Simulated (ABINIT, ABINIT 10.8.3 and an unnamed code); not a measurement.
**MgH2O2 (C2): one GW calculation in two programs**

At matched settings, how closely do two programs agree for MgH2O2 (C2)?

Calculated with ABINIT 10.8.3 and the unnamed code; LDA and many-body steps on it, plane waves.

Most raw output is cut from this account.

## (1) The starting structure

It takes space group C2 (No. 5, monoclinic). Conventional cell: a = 5.515 Å, b = 3.170 Å, c = 4.890 Å, α = 90.00°, β = 94.95°, γ = 90.00°. Nearest to Mg lie 6 O at 2.10 to 2.13 Å. H has 1 O at 0.97 Å nearest. Nearest to O lie 1 H at 0.97 Å and 3 Mg at 2.10 to 2.13 Å. Farther neighbours and most contacts between anions are not listed.

The cell and positions are those that the Materials Project relaxed with its own functionals (PBE, PBE+U or r2SCAN), kept fixed.

## (2) Empty states on the mesh, 4×4×2 mesh, 147 bands

This step: ABINIT 10.8.3; DFT, LDA, plane waves, norm-conserving pseudopotentials.

The sums over transitions need many empty states on a uniform mesh; this step solves for them.

run.abi

```
acell 3*1.0 Angstrom
rprim 
  2.757685000000 -1.585117000000 0.000000000000
  2.757685000000 1.585117000000 0.000000000000
  -0.421957000000 0.000000000000 4.872083000000
ntypat 3
znucl 12 1 8
natom 5
typat 1 2 2 3 3
xred 
  0.969525000000 0.030475000000 -0.000000000000
  0.192992000000 0.412424000000 0.592471000000
  0.587576000000 0.807008000000 0.407529000000
  0.283862000000 0.341340000000 0.784642000000
  0.658660000000 0.716138000000 0.215358000000
pp_dirpath "pseudos"
pseudos "Mg.upf, H.upf, O.upf"
ecut 38
ngkpt 4 4 2
nshiftk 1
shiftk 0 0 0
kptopt 1
chksymbreak 0
irdden 1
istwfk *1
nband 147
prtvol 0
optdriver 6
gwr_task "HDIAGO"
paral_kgb 0
occopt 1
indata_prefix "in"
outdata_prefix "out"
tmpdata_prefix "tmp"
```

Command:

```console
$ OMP_NUM_THREADS=1 mpirun -n 4 abinit run.abi > log
```

Numbers from this step:

```yaml
gap: 3.968 eV
k_of_the_valence_top: 0, 0, 0
k_of_the_conduction_bottom: 0, 0, 0
least_direct_gap: 3.968 eV
k_points_computed: 14
lowest_point_of_the_top_converged_band_above_the_valence_top: 112.6773 eV
```

On this mesh the gap is 3.968 eV.

The density comes from a self-consistent run that is not shown.

## (3) Screening, 4×4×2 mesh, 63 bands, screening to 141.5 eV

The RPA dielectric matrix is built and inverted for each q.

This step: RPA screening on LDA, plane waves, norm-conserving pseudopotentials.

run.abi: that of step 2 with these lines changed.

```diff
@@ -23,10 +23,11 @@
 chksymbreak 0
-irdden 1
 istwfk *1
-nband 147
-prtvol 0
-optdriver 6
-gwr_task "HDIAGO"
-paral_kgb 0
 occopt 1
+irdwfk 1
+optdriver 3
+nband 63
+ecuteps 5.2
+inclvkb 2
+awtr 1
+symchi 1
 indata_prefix "in"
```

Numbers from this step:

- ε∞ with local fields, on this mesh, along the program's q direction: 2.600
- the same without local fields: 2.819
- plasma frequency: 27.87 eV
- plane waves in the screening matrix: 157

Local fields lower ε∞ by 8 %. On a Γ-centred mesh this coarse the value itself is usually too large, while a short band sum pulls it down.

## (4) ABINIT, norm-conserving, Godby-Needs plasmon pole

The self-energy is evaluated for the states that the input lists, and the levels follow from it, in one-shot runs by the linearised quasiparticle equation.

This step: G0W0 on LDA, plane waves, norm-conserving pseudopotentials.

run.abi: that of step 3 with these lines changed.

```diff
@@ -26,8 +26,15 @@
 irdwfk 1
-optdriver 3
+optdriver 4
 nband 63
+gwcalctyp 0
+ecutsigx 38
+symsigma 1
+nkptgw 1
+kptgw 
+  0.0000000000 0.0000000000 0.0000000000
+bdgw 
+  11 14
 ecuteps 5.2
-inclvkb 2
-awtr 1
-symchi 1
+irdscr 1
+ppmodel 1
 indata_prefix "in"
```

Numbers from this step:

* G0W0 gap on the points computed: 6.881 eV
* starting gap on the mesh: 3.968 eV
* k of the valence top: 0, 0, 0
* k of the conduction bottom: 0, 0, 0
* Z at the valence top: 0.805
* Z at the conduction bottom: 0.862
* least direct G0W0 gap on the computed points: 6.881 eV

The gap on the mesh goes from 3.97 eV to 6.88 eV, a correction of +2.91 eV.

## (5) Screening, 4×4×2 mesh, 63 bands, screening to 141.5 eV

This step: RPA screening on LDA, plane waves, norm-conserving pseudopotentials.

run.abi: that of step 4 with these lines changed.

```diff
@@ -26,15 +26,14 @@
 irdwfk 1
-optdriver 4
+optdriver 3
 nband 63
-gwcalctyp 0
-ecutsigx 38
-symsigma 1
-nkptgw 1
-kptgw 
-  0.0000000000 0.0000000000 0.0000000000
-bdgw 
-  11 14
 ecuteps 5.2
-irdscr 1
-ppmodel 1
+inclvkb 2
+awtr 1
+symchi 1
+gwcalctyp 2
+nfreqre 16
+freqremax 40 eV
+nfreqim 8
+spmeth 1
+nomegasf 120
 indata_prefix "in"
```

Numbers from this step:

```yaml
eps_infinity_with_local_fields_on_this_mesh_along_the_program_s_q_direction: 2.608
the_same_without_local_fields: 2.828
plasma_frequency: 27.87 eV
plane_waves_in_the_screening_matrix: 157
```

## (6) ABINIT, norm-conserving, contour deformation

This step: G0W0 on LDA, plane waves, norm-conserving pseudopotentials.

run.abi: that of step 5 with these lines changed.

```diff
@@ -26,14 +26,14 @@
 irdwfk 1
-optdriver 3
+optdriver 4
 nband 63
+gwcalctyp 2
+ecutsigx 38
+symsigma 1
+nkptgw 1
+kptgw 
+  0.0000000000 0.0000000000 0.0000000000
+bdgw 
+  11 14
 ecuteps 5.2
-inclvkb 2
-awtr 1
-symchi 1
-gwcalctyp 2
-nfreqre 16
-freqremax 40 eV
-nfreqim 8
-spmeth 1
-nomegasf 120
+irdscr 1
 indata_prefix "in"
```

This step gave:

- G0W0 gap on the points computed: 6.853 eV
- starting gap on the mesh: 3.968 eV
- k of the valence top: 0, 0, 0
- k of the conduction bottom: 0, 0, 0
- Z at the valence top: 0.782
- Z at the conduction bottom: 0.846
- least direct G0W0 gap on the computed points: 6.853 eV

Against G0W0 in ABINIT (4×4×2 mesh, 63 bands, screening to 141.5 eV, Godby-Needs plasmon pole), the gap moves by −0.028 eV.

## (7) the unnamed code, norm-conserving, Godby-Needs plasmon pole

This step: unnamed code; G0W0 on LDA, plane waves, norm-conserving pseudopotentials.

G0W0 replaces the xc potential by the self-energy, built once from these orbitals. Only a window of levels is corrected, while the sums run over the empty bands that the input names.

input.yaml

```yaml
crystal:
  lattice:
    - [2.757685, -1.585117, 0.0]
    - [2.757685, 1.585117, 0.0]
    - [-0.421957, 0.0, 4.872083]
  atoms:
    - { symbol: Mg, position: [0.969525, 0.030475, 0.0] }
    - { symbol: H, position: [0.192992, 0.412424, 0.592471] }
    - { symbol: H, position: [0.587576, 0.807008, 0.407529] }
    - { symbol: O, position: [0.283862, 0.34134, 0.784642] }
    - { symbol: O, position: [0.65866, 0.716138, 0.215358] }
kpoints:
  mp_grid: { grid: [4, 4, 2] }
hamiltonian:
  xc: lda
  pseudopotentials: { kind: nc, accuracy: standard }
scf:
  occupations: { method: fixed }
gw:
  n_empty_bands: 51
  ecut_chi: 141.5
  qp_bands: [v2, c2]
  qp_kpoints: [[0.0, 0.0, 0.0]]
  screening: { model: godby_needs }
  pair_densities: pseudo
  plasmon_pole_fit_frequency: 27.8732
basis:
  ecutwfc: 1034.03
```

Command:

```console
$ dft run input.yaml --threads 4 --pin off --max-ram 5529MiB --backend cpu --events-out ev --progress --plain --runs-dir out
```

The job ended after 4.8 s (4 threads; peak memory 0.51 GiB; 18 s of CPU time).

Numbers from this step:

```yaml
g0w0_gap_on_the_points_computed: 6.913 eV
starting_gap_on_the_mesh: 3.965 eV
z_at_the_valence_top: 0.8034
z_at_the_conduction_bottom: 0.8597
k_of_the_valence_top: 0, 0, 0
k_of_the_conduction_bottom: 0, 0, 0
gap_by_the_linearised_equation: 6.935 eV
```

Against G0W0 in ABINIT (4×4×2 mesh, 63 bands, screening to 141.5 eV, Godby-Needs plasmon pole), the gap moves by +0.032 eV.

## (8) the unnamed code, PAW, contour deformation

This step: G0W0 on LDA, plane waves, PAW.

input.yaml: that of step 7 with these lines changed.

```diff
@@ -15,3 +15,2 @@
   xc: lda
-  pseudopotentials: { kind: nc, accuracy: standard }
 scf:
@@ -23,6 +22,2 @@
   qp_kpoints: [[0.0, 0.0, 0.0]]
-  screening: { model: godby_needs }
-  pair_densities: pseudo
-  plasmon_pole_fit_frequency: 27.8732
-basis:
-  ecutwfc: 1034.03
+  screening: { model: contour_deformation }
```

Run time: 3 s. Hardware: 4 threads; peak memory 0.39 GiB; 10 s of CPU time.

This step gave:

```
G0W0 gap on the points computed : 6.729 eV
starting gap on the mesh        : 3.955 eV
Z at the valence top            : 0.7818
Z at the conduction bottom      : 0.8469
k of the valence top            : 0, 0, 0
k of the conduction bottom      : 0, 0, 0
gap by the linearised equation  : 6.771 eV
```

Against G0W0 in ABINIT (4×4×2 mesh, 63 bands, screening to 141.5 eV, contour deformation), the gap moves by −0.124 eV.

## (9) the unnamed code, norm-conserving, contour deformation

This step: G0W0 on LDA, plane waves, norm-conserving pseudopotentials.

input.yaml: that of step 8 with these lines changed.

```diff
@@ -15,2 +15,3 @@
   xc: lda
+  pseudopotentials: { kind: nc, accuracy: standard }
 scf:
@@ -23 +24,4 @@
   screening: { model: contour_deformation }
+  pair_densities: pseudo
+basis:
+  ecutwfc: 1034.03
```

The job ended after 5.9 s (4 threads; peak memory 0.51 GiB).

This step gave:

* G0W0 gap on the points computed: 6.868 eV
* starting gap on the mesh: 3.965 eV
* k of the valence top: 0, 0, 0
* k of the conduction bottom: 0, 0, 0
* gap by the linearised equation: 6.915 eV

Against G0W0 in ABINIT (4×4×2 mesh, 63 bands, screening to 141.5 eV, contour deformation), the gap moves by +0.015 eV.

## (10) Side by side

Times are wall times on the hardware named with each run, good to a factor of about two.

```csv
run,mesh,bands,screening cutoff (eV),DFT gap (eV),gap on the mesh (eV),direct (eV),ε∞ used,time
"ABINIT, norm-conserving, Godby-Needs plasmon pole",4×4×2,63,141.5,3.968,6.881,6.881,2.60,-
"ABINIT, norm-conserving, contour deformation",4×4×2,63,141.5,3.968,6.853,6.853,2.61,-
"unnamed code, norm-conserving, Godby-Needs plasmon pole",4×4×2,63,141.5,3.965,6.913,-,2.62,4.8 s
"unnamed code, PAW, contour deformation",4×4×2,63,141.5,3.955,6.729,-,2.63,3 s
"unnamed code, norm-conserving, contour deformation",4×4×2,63,141.5,3.965,6.868,-,2.62,5.9 s
```

## (11) Outcome

```yaml
abinit_norm_conserving_godby_needs_plasmon_pole: 6.881 eV
abinit_norm_conserving_contour_deformation: 6.853 eV
dft_norm_conserving_godby_needs_plasmon_pole: 6.913 eV
dft_paw_contour_deformation: 6.729 eV
dft_norm_conserving_contour_deformation: 6.868 eV
known_limits: not at the basis limit; coarse k mesh
```

unnamed code, norm-conserving, Godby-Needs plasmon pole lies +0.032 eV from ABINIT, norm-conserving, Godby-Needs plasmon pole; the starts differ by −0.003 eV and the shifts by +0.035 eV. The unnamed code solves the quasiparticle equation for its root while ABINIT linearises it; linearised, the unnamed code gives 6.935 eV, +0.054 eV from ABINIT. The unnamed code, PAW, contour deformation lies −0.124 eV from ABINIT, norm-conserving, contour deformation; the starts differ by −0.013 eV and the shifts by −0.111 eV. The unnamed code solves the quasiparticle equation for its root while ABINIT linearises it; linearised, the unnamed code gives 6.771 eV, −0.082 eV from ABINIT. The unnamed code, norm-conserving, contour deformation lies +0.015 eV from ABINIT, norm-conserving, contour deformation; the starts differ by −0.003 eV and the shifts by +0.018 eV. The unnamed code solves the quasiparticle equation for its root while ABINIT linearises it; linearised, the unnamed code gives 6.915 eV, +0.062 eV from ABINIT. Rows with PAW differ in potentials and in the treatment of core-valence exchange; only pairs with norm-conserving files and the same frequency model test the programs themselves. The unnamed code builds its density on the GW mesh itself and its time holds the whole chain; ABINIT read a density from a denser mesh. Bands and cutoff are finite, so the gap is not at the basis limit. The miss can reach some tenths of an eV and take either sign; the mesh is an error of its own. In the G0W0 runs levels were corrected at 1 k point alone, so a gap called «on the mesh» is the least over those, and an edge elsewhere would be missed. The 4×4×2 mesh is coarse for this cell (its supercell is 10 Å along the shortest edge). The RPA ε∞ on it, from the LDA start, is 2.54, 2.62 and 2.71; such meshes misread the long-range screening, most where the gap is narrow.

[Paths, hosts, dates, memory and timing lines, banners, echoed tables and standing remarks are left out of the program output.]

[Logs are printed without paths, hosts, clocks, repeated set-up lines and the standing remarks that a program may print on its own settings, such as how far it seeks lower states.]

[Runs of the session that timed out or met a known fault of the program may be left out.]

[Hosts, paths, dates, database ids (printed as entryN), source tags and the programs' standing remarks are cut or masked in the printed files.]

[G0W0 gaps are taken among the corrected bands and points alone; a level outside them can change the order at an edge.]

[Where the unnamed code stands beside ABINIT at settings called matched, ABINIT's density can come from a denser mesh and the files from another edition; pairs whose starting gaps differed by over 0.03 eV were left out, so agreement reads better than it is.]
